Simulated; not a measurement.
# Cost against accuracy in the optics of ZrC

How far do the settings move the optical read-outs of ZrC? The cell comes from an older database entry, whose edges can differ from later determinations, mostly by under a per cent.

Main program and level: unnamed code; DFT, PBE, plane-wave PAW, default files, scalar-relativistic, independent-particle optical response without local fields.

The database entry behind the starting cell differs from later determinations by our own check (an axis about 0.7 % long against later determinations), so it need not match the best structure at ambient conditions.

### 1. Starting point

Symmetry: Fm-3m, No. 225, cubic system. Conventional cell: a = 4.730 Å, b = 4.730 Å, c = 4.730 Å, α = 90.00°, β = 90.00°, γ = 90.00°. Nearest to Zr lie 6 C at 2.37 Å. Nearest to C lie 6 Zr at 2.37 Å. Farther neighbours are not listed.

As a file:

```cif
data_structure
_symmetry_space_group_name_H-M 'Fm-3m'
_symmetry_Int_Tables_number 225
_cell_length_a 4.7300
_cell_length_b 4.7300
_cell_length_c 4.7300
_cell_angle_alpha 90.000
_cell_angle_beta 90.000
_cell_angle_gamma 90.000
_cell_volume 105.82
loop_
_atom_site_label
_atom_site_type_symbol
_atom_site_symmetry_multiplicity
_atom_site_Wyckoff_symbol
_atom_site_fract_x
_atom_site_fract_y
_atom_site_fract_z
_atom_site_occupancy
Zr1 Zr 4 b 0.50000 0.00000 0.00000 1
C1 C 4 a 0.00000 0.00000 0.00000 1
```

### 2. Spectrum

With the density converged, the vertical transitions are summed over the zone.

The input, input.yaml:

```yaml
crystal:
  lattice:
    - [0.0, 2.365, 2.365]
    - [2.365, 0.0, 2.365]
    - [2.365, 2.365, 0.0]
  atoms:
    - { symbol: Zr, position: [0.5, 0.5, 0.5] }
    - { symbol: C, position: [0.0, 0.0, 0.0] }
kpoints:
  mp_grid: { grid: [11, 11, 11] }
scf:
  occupations: { method: fermi_dirac, width: 0.1 }
hamiltonian:
  xc: pbe
  pseudopotentials: { kind: paw }
output:
  optics:
    e_range: [0, 25]
    de: 0.05
    sigma: 0.2
    drude_damping: 0.1
    nscf_kmesh: { grid: [14, 14, 14] }
    bands: auto
```

Run with:

```console
$ dft run input.yaml --threads 2 --pin off --max-ram 5120MiB --backend cpu --events-out ev --progress --plain --runs-dir out
```

Numbers of over 12 decimals in the logs are rounded to 6 here.

The program printed:

```text
[...]
Crystal: 2 atoms, lattice volume = 26.456 Å³
Basis set: ecut = 420 eV, 531 PW (Γ)
Bands: 12, of which v1, the nominal top of the filled ones, is band 8 counted from 1 (7 counted from 0)
[...]
Space group: Fm-3m (ITA 225), of the structure as read, at distance tolerance 3.0e-5 Å
k-points: 56 of 1331
[...]
SCF 1 converged in 8 iterations: F = -4436.496453 eV  dr2 = 1.49e-12
[...]
SCF converged after 8 iterations
Free energy (F): -4436.496453 eV
[...]
Fermi energy:    14.565620 eV
[...]
(head of the table of spectra)
# intraband_term = drude
# n_periodic_directions = 3
# eps1_interband_at_0(xx yy zz xy xz yz) = 85.655065 85.655065 85.655065 0.000000 0.000000 0.000000
# eps1_interband_at_0_completed(xx yy zz) = 85.662016 85.662016 85.662016
# k_sum = mesh_cells
# eps2_relative_error = 0.0008
# drude_weight_relative_error = 0.0013
# eps1_interband_at_0_relative_error = 0.0054
# f_sum_interband_n_eff(xx yy zz) = 14.167769 14.167769 14.167769
# f_sum_interband_n_eff_momentum_only(xx yy zz) = 13.525105 13.525105 13.525105
# fermi_ev = 14.558330
# fermi_mp_grid = 14 14 14
# fermi_mp_shift = 0 0 0
# occupation_method = fermi_dirac
# smearing_width_ev = 1e-1
# drude_damping_ev = 1e-1
# drude_plasma_energy_squared_ev2(xx yy zz xy xz yz) = 11.454410 11.454410 11.454410 -0.000000 -0.000000 0.000000
# drude_plasma_energy_ev(xx yy zz) = 3.384437 3.384437 3.384437
# f_sum_intraband_n_eff(xx yy zz) = 0.219777 0.219777 0.219777
# f_sum_n_eff(xx yy zz) = 14.387546 14.387546 14.387546 of n_electrons = 16.000000
```

The job ended after 36 s (2 threads of Arm Neoverse V2, shared host; peak memory 0.75 GiB; 71 s of CPU time).

This step gave:

* main peak of the optical conductivity above 1 eV, first axis: 7.643 eV
* centre of weight of the strongest loss peak in the window: 19.44 eV
* Drude plasma energy, first axis: 3.384 eV
* bands summed: 41
* spectra valid up to: 49.38 eV
* program's estimate of the k-sum error in Im epsilon: 0.08 %
* electrons in the f-sum: 14.39

The Im ε, any direction has structure finer than the step of the table below, so its rows give means over 0.5 eV, whole bins alone (the curve runs from 0.3 to 25 eV). Peaks (eV: height): 6.30: 10.3, 7.65: 9.96.

Table of Im ε, any direction by photon energy; means over each step:

| photon energy (eV) | Im ε, any direction |
| --- | --- |
| 1.0 | 26.7 |
| 1.5 | 19.2 |
| 2.0 | 16.1 |
| 2.5 | 13.2 |
| 3.0 | 11.6 |
| 3.5 | 11.1 |
| 4.0 | 11.2 |
| 4.5 | 10.7 |
| 5.0 | 9.34 |
| 5.5 | 8.97 |
| 6.0 | 9.55 |
| 6.5 | 8.96 |
| 7.0 | 6.68 |
| 7.5 | 8.58 |
| 8.0 | 6.05 |
| 8.5 | 5.31 |
| 9.0 | 4.74 |
| 9.5 | 5.05 |
| 10.0 | 5.55 |
| 10.5 | 3.92 |
| 11.0 | 2.40 |
| 11.5 | 1.93 |
| 12.0 | 1.42 |
| 12.5 | 1.59 |
| 13.0 | 1.68 |
| 13.5 | 1.67 |
| 14.0 | 1.31 |
| 14.5 | 1.17 |
| 15.0 | 1.08 |
| 15.5 | 1.65 |
| 16.0 | 1.94 |
| 16.5 | 1.36 |
| 17.0 | 1.11 |
| 17.5 | 0.961 |
| 18.0 | 0.738 |
| 18.5 | 0.580 |
| 19.0 | 0.422 |
| 19.5 | 0.370 |
| 20.0 | 0.361 |
| 20.5 | 0.441 |
| 21.0 | 0.519 |
| 21.5 | 0.389 |
| 22.0 | 0.444 |
| 22.5 | 0.535 |
| 23.0 | 0.612 |
| 23.5 | 0.273 |
| 24.0 | 0.199 |
| 24.5 | 0.159 |

### 3. Functional r2SCAN

r2SCAN is a meta-GGA; through the kinetic-energy density it tends to open gaps somewhat over a GGA.

This step: DFT, r2SCAN, plane-wave PAW, default files, scalar-relativistic, independent-particle optical response without local fields.

input.yaml: that of step 2 with these lines changed.

```diff
@@ -13,3 +13,3 @@
 hamiltonian:
-  xc: pbe
+  xc: r2scan
   pseudopotentials: { kind: paw }
```

The program printed:

```text
[...]
Crystal: 2 atoms, lattice volume = 26.456 Å³
Basis set: ecut = 500 eV, 645 PW (Γ), exchange–correlation on 100×100×100 points (64 copies of the dense FFT grid, shifted against one another)
Bands: 12, of which v1, the nominal top of the filled ones, is band 8 counted from 1 (7 counted from 0)
[...]
k-points: 56 of 1331
[...]
SCF 1 converged in 9 iterations: F = -4448.709981 eV  dr2 = 1.34e-12
[...]
SCF converged after 9 iterations
Free energy (F): -4448.709981 eV
[...]
Fermi energy:    14.617516 eV
[...]
(head of the table of spectra)
# intraband_term = drude
# n_periodic_directions = 3
[...]
# eps1_interband_at_0_completed(xx yy zz) = 75.546959 75.546959 75.546959
# k_sum = mesh_cells
# eps2_relative_error = 0.0009
# drude_weight_relative_error = 0.0024
# eps1_interband_at_0_relative_error = 0.0085
# f_sum_interband_n_eff(xx yy zz) = 14.817138 14.817138 14.817138
# f_sum_interband_n_eff_momentum_only(xx yy zz) = 12.923008 12.923008 12.923008
# fermi_ev = 14.605596
# fermi_mp_grid = 14 14 14
# fermi_mp_shift = 0 0 0
# occupation_method = fermi_dirac
# smearing_width_ev = 1e-1
# drude_damping_ev = 1e-1
[...]
# drude_plasma_energy_ev(xx yy zz) = 3.402004 3.402004 3.402004
# f_sum_intraband_n_eff(xx yy zz) = 0.222064 0.222064 0.222064
# f_sum_n_eff(xx yy zz) = 15.039203 15.039203 15.039203 of n_electrons = 16.000000
```

Run time: 48 s. Hardware: 2 threads; peak memory 0.83 GiB.

This step gave:

| Property | Result |
| --- | --- |
| main peak of the optical conductivity above 1 eV, first axis | 8.096 eV |
| centre of weight of the strongest loss peak in the window | 20.48 eV |
| Drude plasma energy, first axis | 3.402 eV |
| spectra valid up to | 51.5404 eV |
| program's estimate of the k-sum error in Im epsilon | 0.09 % |
| electrons in the f-sum | 15.04 |

The Im ε has structure finer than the step of the table below, so its rows give means over 1 eV, whole bins alone (the curve runs from 0.3 to 25 eV). Peaks (eV: height): base run 6.3: 10.3, 7.7: 9.96; functional r2SCAN 6.7: 9.75, 8.1: 9.65.

The runs together. The Im ε by photon energy; means over each step:

| photon energy (eV) | base run | functional r2SCAN |
| --- | --- | --- |
| 1 | 28.0 | 25.9 |
| 2 | 16.1 | 14.9 |
| 3 | 11.7 | 10.6 |
| 4 | 11.1 | 10.2 |
| 5 | 9.46 | 9.35 |
| 6 | 9.51 | 8.49 |
| 7 | 7.23 | 8.04 |
| 8 | 6.74 | 7.35 |
| 9 | 4.90 | 5.01 |
| 10 | 5.28 | 4.76 |
| 11 | 2.51 | 3.69 |
| 12 | 1.53 | 1.90 |
| 13 | 1.69 | 1.38 |
| 14 | 1.37 | 1.53 |
| 15 | 1.17 | 1.36 |
| 16 | 1.82 | 1.24 |
| 17 | 1.12 | 1.79 |
| 18 | 0.748 | 1.12 |
| 19 | 0.440 | 0.724 |
| 20 | 0.370 | 0.448 |
| 21 | 0.479 | 0.365 |
| 22 | 0.428 | 0.466 |
| 23 | 0.539 | 0.332 |
| 24 | 0.201 | 0.452 |

The conductivity's main peak above 1 eV goes from 7.64 to 8.10 eV, the Drude plasma energy along the first axis goes from 3.38 to 3.40 eV and the centre of weight of the strongest loss peak goes from 19.4 to 20.5 eV, at 1.3 times the base run's time.

### 4. All-electron LAPW

An all-electron basis checks the pseudopotential approximation; it sums at mesh points, without interpolation.

This step: DFT, PBE, all-electron LAPW, scalar-relativistic, independent-particle optical response without local fields.

input.yaml, the sections that differ from step 3:

```yaml
hamiltonian:
  xc: pbe
  pseudopotentials: { kind: all_electron, lapw: {} }
output:
  optics:
    e_range: [0, 20]
    de: 0.05
    sigma: 0.2
    drude_damping: 0.1
    nscf_kmesh: { grid: [19, 19, 19] }
    bands: { spectra_wanted_up_to: 20 }
# crystal, kpoints, scf: as in step 3
```

The program printed:

```text
[...]
Crystal: 2 atoms, lattice volume = 26.456 Å³
Basis set: ecut = 295.238035 eV, 307 PW (Γ), exchange–correlation at level 2
Bands: 22, of which v1, the nominal top of the filled ones, is band 18 counted from 1 (17 counted from 0)
[...]
k-points: 56 of 1331
[...]
SCF 1 converged in 12 iterations: F = -98965.694665 eV  dr2 = 2.71e-12
[...]
SCF converged after 12 iterations
Free energy (F): -98965.694665 eV
[...]
Fermi energy:    16.186952 eV
[...]
(head of the table of spectra)
# intraband_term = drude
# n_periodic_directions = 3
[...]
# f_sum_interband_n_eff(xx yy zz) = 15.016226 15.016226 15.016226
# fermi_ev = 16.180402
# fermi_mp_grid = 19 19 19
# fermi_mp_shift = 0 0 0
# occupation_method = fermi_dirac
# smearing_width_ev = 1e-1
# intraband_participation_number = 242.486987 of 6859 mesh points
# intraband_mesh_spread = 1.172512
# drude_damping_ev = 1e-1
[...]
# drude_plasma_energy_ev(xx yy zz) = 3.272297 3.272297 3.272297
# intraband_mesh_error_estimate(xx yy zz lowest highest) = -0.106331 -0.106331 -0.106331 -0.106331 -0.106331
# f_sum_intraband_n_eff(xx yy zz) = 0.205454 0.205454 0.205454
# f_sum_n_eff(xx yy zz) = 15.222160 15.222160 15.222160 of n_electrons = 36.000000
# n_bands = 41
# n_bands_set_by = photon_energy
# valid_up_to_ev = 36.832048
```

It took 37 s on 2 threads; peak memory 0.44 GiB.

Read-outs, printed or worked out from the files:

```
Drude plasma energy, first axis : 3.272 eV
spectra valid up to             : 36.83 eV
electrons in the f-sum          : 15.22
```

The sum runs over mesh points 0.12 Å⁻¹ apart with no interpolation, so peaks are partly noise of the mesh, and the Drude plasma energy, a sum over the Fermi surface, isn't converged.

The runs together. The Im ε by photon energy; read off at these points:

| photon energy (eV) | base run | all-electron LAPW |
| --- | --- | --- |
| 1.0 | 26.2 | 23.4 |
| 2.0 | 16.1 | 17.3 |
| 3.0 | 11.5 | 9.75 |
| 4.0 | 11.1 | 10.6 |
| 5.0 | 9.31 | 8.23 |
| 6.0 | 9.44 | 8.54 |
| 6.3 | 10.3 | 11.2 |
| 7.0 | 6.58 | 6.98 |
| 7.6 | 9.89 | 9.47 |
| 8.0 | 5.42 | 6.11 |
| 9.0 | 4.65 | 5.00 |
| 9.8 | 5.80 | 5.72 |
| 10.0 | 5.56 | 5.48 |
| 11.0 | 2.38 | 2.40 |
| 12.0 | 1.36 | 1.40 |
| 13.0 | 1.68 | 1.71 |
| 14.0 | 1.27 | 1.23 |
| 15.0 | 1.06 | 1.05 |
| 15.8 | 2.19 | 2.10 |
| 16.0 | 1.93 | 1.92 |
| 17.0 | 1.11 | 1.09 |
| 18.0 | 0.735 | 0.738 |
| 19.0 | 0.415 | 0.402 |
| 20.0 | 0.360 | 0.329 |
| 21.0 | 0.540 | - |
| 22.0 | 0.463 | - |
| 23.0 | 0.657 | - |
| 24.0 | 0.199 | - |
| 25.0 | 0.189 | - |

The Drude plasma energy along the first axis goes from 3.38 to 3.27 eV, at about the same cost. Part of this change is the error of a sum at mesh points without interpolation, not the method.

### 5. Spin-orbit coupling

Does spin-orbit coupling matter here? It needs spinor wave functions, so it costs several times more.

This step: DFT, PBE, plane-wave PAW, default files, with spin-orbit coupling, independent-particle optical response without local fields.

input.yaml, the sections that differ from step 4:

```yaml
hamiltonian:
  xc: pbe
  pseudopotentials: { kind: paw_fr }
magnetization:
  noncollinear: true
  spin_orbit: true
output:
  optics:
    e_range: [0, 15]
    de: 0.05
    sigma: 0.2
    drude_damping: 0.1
    nscf_kmesh: { grid: [14, 14, 14] }
    bands: { spectra_wanted_up_to: 15 }
# crystal, kpoints, scf: as in step 4
```

The program printed:

```text
[...]
Crystal: 2 atoms, lattice volume = 26.456 Å³
Basis set: ecut = 420 eV, 531 PW (Γ)
Bands: 24, of which v1, the nominal top of the filled ones, is band 16 counted from 1 (15 counted from 0)
[...]
k-points: 56 of 1331
[...]
SCF 1 converged in 8 iterations: F = -4437.351580 eV  dr2 = 4.04e-12
[...]
SCF converged after 8 iterations
Magnetization: |M| = 0.0000 μB,  M = (+0.0000, +0.0000, +0.0000) μB
[...]
Free energy (F): -4437.351580 eV
[...]
Fermi energy:    14.567990 eV
[...]
(head of the table of spectra)
# intraband_term = drude
# n_periodic_directions = 3
[...]
# eps1_interband_at_0_completed(xx yy zz) = 90.618449 90.618449 90.618449
# k_sum = mesh_cells
# eps2_relative_error = 0.0009
# drude_weight_relative_error = 0.0013
# eps1_interband_at_0_relative_error = 0.0063
# f_sum_interband_n_eff(xx yy zz) = 13.243541 13.243541 13.243541
# f_sum_interband_n_eff_momentum_only(xx yy zz) = 12.822029 12.822029 12.822029
# fermi_ev = 14.561085
# fermi_mp_grid = 14 14 14
# fermi_mp_shift = 0 0 0
# occupation_method = fermi_dirac
# smearing_width_ev = 1e-1
# drude_damping_ev = 1e-1
[...]
# drude_plasma_energy_ev(xx yy zz) = 3.317680 3.317680 3.317680
# f_sum_intraband_n_eff(xx yy zz) = 0.211192 0.211192 0.211192
# f_sum_n_eff(xx yy zz) = 13.454733 13.454733 13.454733 of n_electrons = 16.000000
```

It took 4 min on 2 threads; peak memory 1.2 GiB.

This step gave:

```
main peak of the optical conductivity above 1 eV, first axis : 7.646 eV
Drude plasma energy, first axis                              : 3.318 eV
bands summed                                                 : 46
spectra valid up to                                          : 25.81 eV
electrons in the f-sum                                       : 13.45
```

The runs together. Table of Im ε by photon energy; read off at these points:

| photon energy (eV) | base run | spin-orbit coupling |
| --- | --- | --- |
| 1.0 | 26.2 | 26.4 |
| 2.0 | 16.1 | 16.2 |
| 3.0 | 11.5 | 11.5 |
| 4.0 | 11.1 | 11.1 |
| 5.0 | 9.31 | 9.32 |
| 6.0 | 9.44 | 9.43 |
| 6.3 | 10.3 | 10.3 |
| 7.0 | 6.58 | 6.62 |
| 7.6 | 9.89 | 9.75 |
| 8.0 | 5.42 | 5.51 |
| 9.0 | 4.65 | 4.68 |
| 9.8 | 5.80 | 5.72 |
| 10.0 | 5.56 | 5.59 |
| 11.0 | 2.38 | 2.39 |
| 12.0 | 1.36 | 1.36 |
| 13.0 | 1.68 | 1.68 |
| 14.0 | 1.27 | 1.27 |
| 15.0 | 1.06 | 1.06 |
| 15.8 | 2.19 | - |
| 16.0 | 1.93 | - |
| 17.0 | 1.11 | - |
| 18.0 | 0.735 | - |
| 19.0 | 0.415 | - |
| 20.0 | 0.360 | - |
| 21.0 | 0.540 | - |
| 22.0 | 0.463 | - |
| 23.0 | 0.657 | - |
| 24.0 | 0.199 | - |
| 25.0 | 0.189 | - |

The conductivity's main peak above 1 eV hardly moves (7.643 to 7.646 eV) and the Drude plasma energy along the first axis goes from 3.38 to 3.32 eV, at 6.6 times the base run's time.

### 6. Denser mesh, 20×20×20

The spectrum is a sum over the zone, so the mesh is the first thing to converge.

This step: DFT, PBE, plane-wave PAW, default files, scalar-relativistic, independent-particle optical response without local fields.

input.yaml, the sections that differ from step 5:

```yaml
hamiltonian:
  xc: pbe
  pseudopotentials: { kind: paw }
output:
  optics:
    e_range: [0, 25]
    de: 0.05
    sigma: 0.2
    drude_damping: 0.1
    nscf_kmesh: { grid: [20, 20, 20] }
    bands: auto
# crystal, kpoints, scf: as in step 5
# magnetization: removed
```

The program printed:

```text
[...]
Crystal: 2 atoms, lattice volume = 26.456 Å³
Basis set: ecut = 420 eV, 531 PW (Γ)
Bands: 12, of which v1, the nominal top of the filled ones, is band 8 counted from 1 (7 counted from 0)
[...]
k-points: 56 of 1331
[...]
SCF 1 converged in 8 iterations: F = -4436.496453 eV  dr2 = 1.49e-12
[...]
SCF converged after 8 iterations
Free energy (F): -4436.496453 eV
[...]
Fermi energy:    14.565620 eV
[...]
(head of the table of spectra)
# intraband_term = drude
# n_periodic_directions = 3
[...]
# eps1_interband_at_0_completed(xx yy zz) = 85.687057 85.687057 85.687057
# k_sum = mesh_cells
# eps2_relative_error = 0.0017
# drude_weight_relative_error = 0.0083
# eps1_interband_at_0_relative_error = 0.0041
# f_sum_interband_n_eff(xx yy zz) = 14.168024 14.168024 14.168024
# f_sum_interband_n_eff_momentum_only(xx yy zz) = 13.525471 13.525471 13.525471
# fermi_ev = 14.558344
# fermi_mp_grid = 20 20 20
# fermi_mp_shift = 0 0 0
# occupation_method = fermi_dirac
# smearing_width_ev = 1e-1
# drude_damping_ev = 1e-1
[...]
# drude_plasma_energy_ev(xx yy zz) = 3.384363 3.384363 3.384363
# f_sum_intraband_n_eff(xx yy zz) = 0.219767 0.219767 0.219767
# f_sum_n_eff(xx yy zz) = 14.387791 14.387791 14.387791 of n_electrons = 16.000000
```

Wall time 59 s (2 threads); peak memory 1.1 GiB.

Numbers from this step:

| Item | Value |
| --- | --- |
| main peak of the optical conductivity above 1 eV, first axis | 7.643 eV |
| centre of weight of the strongest loss peak in the window | 19.44 eV |
| Drude plasma energy, first axis | 3.384 eV |
| bands summed | 41 |
| spectra valid up to | 49.38 eV |
| program's estimate of the k-sum error in Im epsilon | 0.17 % |
| electrons in the f-sum | 14.39 |

(Continued in part 2 of 2.)

[Logs are printed without paths, hosts, clocks, repeated set-up lines and the standing remarks that a program may print on its own settings, such as how far it seeks lower states.]

[Hosts, paths, dates, database ids (printed as entryN), source tags and the programs' standing remarks are cut or masked in the printed files.]
